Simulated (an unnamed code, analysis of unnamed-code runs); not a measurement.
# Charge state +1 of V_Cl (F centre) in LiCl (Fm-3m), part 2 of 2

How does the lattice of LiCl (Fm-3m) respond to V_Cl (F centre) at charge +1, and which states lie at the filling edge? The model is a cell of 64 host atoms with 1 Cl taken out.

unnamed code; plane-wave PAW DFT, LDA; relaxation and single points of a defect supercell at fixed charge in a uniform background.

So far: The starting structure; Relaxation, LDA.

## (3) Levels and charges at this geometry

Level of this step: plane-wave PAW DFT, LDA; single point of a charged defect supercell on the structure relaxed with LDA (unnamed code).

This run also reports how far each state near the gap is spread.

Contents of qp1.point/input.yaml:

```yaml
crystal:
  checkpoint: "../qp1.relax_smeared.run"
  host: checkpoint
total_charge: 1
basis:
  ecutwfc: 420
  xc_grid: 2
hamiltonian:
  xc: lda
kpoints:
  mp_grid: { grid: [1, 1, 1] }
scf:
  occupations: { method: fermi_dirac, width: 0.01 }
  max_iter: 60
output:
  forces: true
  eigenvalues: true
  charged_corrections:
    epsilon: 3.15
    static_epsilon: 9.36
    defect_position: [0.25, 0.5, 0.5]
  eigenstates: { localisation: true }
  populations: true
  band_densities: [{ bands: [v1, v1] }, { bands: [c1, c1] }]
  write_density: true
  write_potential: true
  volumetric_format: npy
  elf: true
checkpoint:
  write: "../qp1.point.run"
  compress: false
  write_wavefunctions: false
  write_every: 100000
```

Launch:

```bash
dft run input.yaml --threads 4 --pin off --max-ram 7536MiB --backend cpu --events-out ev --progress --plain --runs-dir out
```

Numbers of over 12 decimals in the logs are rounded to 6 here.

The program printed:

```text
[...]
crystal.checkpoint: the structure is that of <dir>, a `relax` run, at its step 4: its result, under lda at a charge of 1 e; 63 atoms read, 0 with a starting moment; no density is read with it (checkpoint.read); crystal.structure_sha256 for this input is
[...]
Crystal: 63 atoms, lattice volume = 978.845 Å³
Basis set: ecut = 420 eV, 19213 PW (Γ), exchange–correlation on 144×144×144 points (8 copies of the dense FFT grid, shifted against one another)
Bands: 219, of which v1, the nominal top of the filled ones, is band 156 counted from 1 (155 counted from 0)
Symmetry: 1 space group operations
[...]
k-points: 1
[...]
SCF iter   1: F=—  HF=-38940.858579 eV  |F-HF|=—  |Δ(HF+E_count)|=         —  Δρ=5.71e-3  dr2=2.26e-1  ethr=1.77e-3  ⟨swp⟩=11.0  Hψ=1335  notcnv=0  defer=24
[...]
SCF iter   7: F=-38940.661514 eV  HF=-38940.661514 eV  |F-HF|=1.09e-8  |Δ(HF+E_count)|=   7.10e-7  Δρ=1.70e-6  dr2=3.90e-8  ethr=3.21e-11  ⟨swp⟩=37.0  Hψ=2248  notcnv=0
SCF 1 converged in 7 iterations: F = -38940.661514 eV  dr2 = 3.90e-8
[...]
SCF converged after 7 iterations
Free energy (F): -38940.661514 eV
[...]
Internal energy: -38940.661514 eV  (E = F + TS)
E sigma→0 (E₀):  -38940.661514 eV
Fermi energy:    4.692208 eV
[...]
--- Forces (eV/Å), atoms counted from 1 ---
  atom   1  Li     0.00040561     0.00090430    -0.00264565
  atom   2  Li     0.00483506     0.00066641     0.00082237
  [... 5 atoms left out ...]
  atom   8  Cl    -0.00185065    -0.00349131    -0.00548377
  [... 3 atoms left out ...]
  atom  12  Li     0.00241441     0.00284612     0.00186152
  [... 6 atoms left out ...]
  atom  19  Li     0.00213739     0.00127534     0.00348080
  [... 5 atoms left out ...]
  atom  25  Li     0.00582345     0.00129847     0.00032380
  [... 1 atom left out ...]
  atom  27  Li     0.00194508    -0.00138676    -0.00461726
  atom  28  Li     0.00145448    -0.00665398     0.00090570
  [... 16 atoms left out ...]
  atom  45  Cl    -0.00052137    -0.00180986    -0.00012126
  [... 10 atoms left out ...]
  atom  56  Li    -0.00247774     0.00270941    -0.00358694
  [... 3 atoms left out ...]
  atom  60  Cl     0.00397624     0.00188530     0.00338165
  atom  61  Cl     0.00316160     0.00302476     0.00201432
  [... 2 atoms left out ...]
  max |Σ_I F_I| component: 4.22e-6 eV/Å
--- Charged-cell corrections in eV (Makov–Payne, q = +1.000 e, ε = 3.150 of the electrons, 9.360 with the ions) ---
[...]
E_corr1          = +0.653148  (monopole, q²α_M/2εL)
  F Makov-Payne    = n/a  (the rows are of the electrons' constant alone; dft place-levels tells what screens the charge)
[...]
--- Band table (eV) ---
[...]
--- Löwdin populations: 63 sites ---
  site symbol       q [e]
     0     Li      2.3379
     1     Li      2.3402
  [... 5 atoms left out ...]
     7     Cl      7.5846
  [... 3 atoms left out ...]
    11     Li      2.3231
  [... 6 atoms left out ...]
    18     Li      2.3231
  [... 5 atoms left out ...]
    24     Li      2.3231
  [... 1 atom left out ...]
    26     Li      2.3231
    27     Li      2.3231
  [... 16 atoms left out ...]
    44     Cl      7.5846
  [... 10 atoms left out ...]
    55     Li      2.3231
  [... 3 atoms left out ...]
    59     Cl      7.5846
    60     Cl      7.5846
  [... 2 atoms left out ...]
  spilling = 0.006739 (of n_electrons = 312.000000)
--- Band densities, each state counted as filled ---
  window                                       electrons  max residual (eV)  cut levels
  bands: [v1, v1]                               2.000000            9.6e-10           1
  bands: [c1, c1]                               2.000000             6.1e-5           0
```

Wall time 9.4 s (4 threads of Arm Neoverse V1, shared host); peak memory 0.9 GiB.

Reading the cycles: dr2 is the Hartree energy of the density residual (eV), the measure of convergence; HF is the Harris–Foulkes estimate of the energy, which meets the free energy F at convergence.

From eigenstates.tsv, first k-point; energies on the run's zero. The participation number counts the atoms that a state is spread over, of 63; bands count from 0.

```csv
spin,band,energy (eV),occupation,participation,largest share on,share
both,150,1.956,2.00,25.5,Cl47,0.06
both,151,1.968,2.00,18.9,Cl29,0.08
both,152,1.969,2.00,18.9,Cl14,0.06
both,153,2.186,2.00,36.0,Cl38,0.04
both,154,2.187,2.00,36.0,Cl38,0.04
both,155,2.187,2.00,35.9,Cl38,0.04
both,156,7.187,0.00,14.8,Li12,0.10
both,157,8.745,0.00,60.5,Li2,0.02
both,158,8.745,0.00,60.6,Li49,0.02
both,159,8.745,0.00,60.9,Li18,0.02
both,160,8.814,0.00,52.4,Cl38,0.04
```

Under LDA at the zone centre alone, the highest filled state is spread over 36 of 63 atoms, and the lowest empty one, 5.00 eV above it, is spread over 15 of 63 atoms.

Löwdin populations of the atoms near the centre, and their excess over far atoms of the same element, which can also hold differences between inequivalent host sites (the log counts sites from 0):

```csv
atom,distance from the centre (Å),electrons,excess
Li56,2.68,2.323,-0.014
Li12,2.69,2.323,-0.014
Li27,2.69,2.323,-0.014
Li19,2.69,2.323,-0.014
Li28,2.70,2.323,-0.014
Li25,2.70,2.323,-0.014
Cl60,3.43,7.585,0.000
Cl45,3.43,7.585,0.000
```

Smooth density of the highest filled band in the ac plane at fractional y = 0.500, through the centre, with atoms of Li and Cl within 0.45 Å of it.

Ten steps, logarithmic in the rise over the least value, from '0' (0.00 × 1e-2 Å⁻³) to '9' (1.48 × 1e-2 Å⁻³), each cell a mean:
```
1125799998642101246888875311
2113589987421221125788764211
4421256664113443112456531023
7753123321246775311233211246
9985311012479987642111112568
7996421113589978753101124688
8886420013578899853111124799
9864310012457898742122213589
6643210001245676421355421356
4321100000123443114688753124
2110000000011121146899975212
0000000000000010257998986411
1000000000000111247999986311
3211000000112232135899874112
5432100001234554313567641145
8754210001346787631234312468
9875310012468899752112114689
6986421013579879853111124799
9986421013579988742111123678
8875212211368886521122212357
6542134542135654201344420135
3212467875312332113577652112
1124689998531111236888874211
1135799799642111247887885321
```
Columns run along a (9.9 Å), rows up along c (9.9 Å). Atoms in or near the plane, at fractional coordinates: Li at (0.00, 0.00), Li at (0.25, 0.23), Cl at (0.00, 0.26), Cl at (0.25, 0.00), Li at (0.98, 0.50), Li at (0.25, 0.77), Cl at (0.00, 0.74), Li at (0.50, 0.00), Li at (0.75, 0.25), Cl at (0.49, 0.26), Cl at (0.75, 0.00), Li at (0.52, 0.50), Li at (0.75, 0.75), Cl at (0.49, 0.74) and more.

Smooth density of the lowest empty band in the ac plane at fractional y = 0.500, through the centre, with atoms of Li and Cl within 0.45 Å of it.

Ten steps, logarithmic in the rise over the least value, from '_' (0.000 Å⁻³) to '@' (0.059 Å⁻³), each cell a mean:
```
::..______..____..________....::--::__::------....::::..
..__________________________::------..__::::..__::----::
::________..::::....______..--======--::......::--======
::__......::--==--......__..==++++====--::::----==++++++
------::..::++**--....--==..++**++++==--::::::--==++****
==**++....::====--::__--**==++++==----..::::..::--==++**
++++==::==**####**++--::++++++--......__::::____......==
++--::++##%%%%%%%%##**==::==++==..__________________--++
..--++##%%%%@@@@@@%%##**==..::::..________________..::::
--++##%%@@@@@@@@@@@@%%%%**==..__....______________....__
==##%%@@@@@@@@@@@@@@@@%%%%**::::--::..__....____..::--..
++##%%@@@@@@@@@@@@@@@@@@%%##==**==--..__________::--++++
++##%%@@@@@@@@@@@@@@@@@@%%**--====::..__....____::--====
==**%%%%@@@@@@@@@@@@@@%%##++::..::..____....____..::..__
..==**##%%@@@@@@@@@@%%##**--__......______________....__
--::==**##%%@@@@%%%%##++--::==--::________________..::==
**++::--**##%%%%##**++::--++**==..________..________::++
==**++..--==++++++==::--++++==--::::::__::--....::::--==
--++==::__..==++--__..--++--****++==--::..::::--==++****
::..::....::==++--....::::__==**++++==--::::----==++**++
::______..::::--::....____..--==++==----::::::--====++==
::__________....__________..::--==--::..______..--====--
____________________________..::--::....------__::----::
--..______....__....______--::::::::__----::--....::::::
```
Columns run along a (9.9 Å), rows up along c (9.9 Å). Atoms in or near the plane, at fractional coordinates: Li at (0.00, 0.00), Li at (0.25, 0.23), Cl at (0.00, 0.26), Cl at (0.25, 0.00), Li at (0.98, 0.50), Li at (0.25, 0.77), Cl at (0.00, 0.74), Li at (0.50, 0.00), Li at (0.75, 0.25), Cl at (0.49, 0.26), Cl at (0.75, 0.00), Li at (0.52, 0.50), Li at (0.75, 0.75), Cl at (0.49, 0.74) and more.

ELF in the ac plane at fractional y = 0.500, through the centre, with atoms of Li and Cl within 0.45 Å of it. It is the smooth field of the valence electrons, not physical close to the nuclei.

Ten even steps from '0' (0.01 × 1e-1) to '9' (9.72 × 1e-1), each cell a mean:
```
8305887688721794048876887218
0002688888410010026888885100
4310257764112443102677741024
8862001110147887520111101378
8886116730478888851034103788
4788229960688548871299604886
5788304621688658871168404887
8887300001588888741001002688
8875200001367887411345420267
2332000000123321014788862011
2000000000000143037888886114
9200000000000699238853787159
7100000000000487138876886148
0010000000011000026888884000
6653100000246654202677741135
8886300001478888620112101478
7887401101688778861034103788
3788317940688547871299604886
6887218960588768861178404887
8875102310268888740011002588
7641123331025776311344420147
1101478886201111014788863001
4104788888610341047888886103
9505885378721996058853787229
```
Columns run along a (9.9 Å), rows up along c (9.9 Å). Atoms in or near the plane, at fractional coordinates: Li at (0.00, 0.00), Li at (0.25, 0.23), Cl at (0.00, 0.26), Cl at (0.25, 0.00), Li at (0.98, 0.50), Li at (0.25, 0.77), Cl at (0.00, 0.74), Li at (0.50, 0.00), Li at (0.75, 0.25), Cl at (0.49, 0.26), Cl at (0.75, 0.00), Li at (0.52, 0.50), Li at (0.75, 0.75), Cl at (0.49, 0.74) and more.

From the caveats of place-levels on the LDA run of this state at the zone centre alone, each cut to its opening words:

- charge +1: its only k-point is the zone centre, where a defect's energies can be off by tenths of an eV or more

## (4) What came out

| Item | Value |
| --- | --- |
| charge | +1 |
| total moment | none, the run has no spin polarisation |
| energy gained in the first finished relaxation of this state as set up | 1.05 eV, from the randomly displaced start |
| largest displacement from the ideal sites | 0.21 Å |
| atoms nearest to the centre | Li 2.68, Li 2.69, Li 2.69, Li 2.69, Li 2.70, Li 2.70 Å |
| correction by place-levels, image charge and alignment (LDA) | -0.03 eV |
| highest filled state at the first k-point | spread over 36 of 63 atoms |
| lowest empty state at the first k-point | 5.00 eV above it, spread over 15 of 63 atoms |

At charge +1 the cell relaxes by 1.05 eV from its start (a figure that depends in part on that start) in its first finished relaxation; after the last one (LDA) atoms stand up to 0.21 Å from the ideal sites; at the first k-point the highest filled state is spread over 36 of 63 atoms and the lowest empty one lies 5.00 eV above it. place-levels (LDA) holds charge +1 at 0 μB, and puts (+1/0) at 4.35 eV above the valence top, with a gap of 6.47 eV. The energy fell by 1.046 eV from the randomly displaced start; against the sites as typed, Li28 ends farthest off, by 0.21 Å, once the mean shift is taken out. Against a neutral run at the same places, place-levels reads the difference in charge as narrow (1.30 Å where it is widest against the cell, wide from 1.72 Å); the carrier so read can be that of either run. What this leaves open: sampling at the zone centre alone can move energies of charged and open-shell states by tenths of an eV or more in cells of this size; LDA makes the gap too small and tends to spread out bound carriers.

[Logs are printed without paths, hosts, clocks, repeated set-up lines and the standing remarks that a program may print on its own settings, such as how far it seeks lower states.]

[Hosts, paths, dates, database ids (printed as entryN), source tags and the programs' standing remarks are cut or masked in the printed files.]

[A defect's name tells the site on which it was built; relaxed atoms can leave that site.]

[For some hosts the program warned that the k-mesh of the response run may be too coarse for force constants and the static dielectric constant; such warnings are not shown here.]
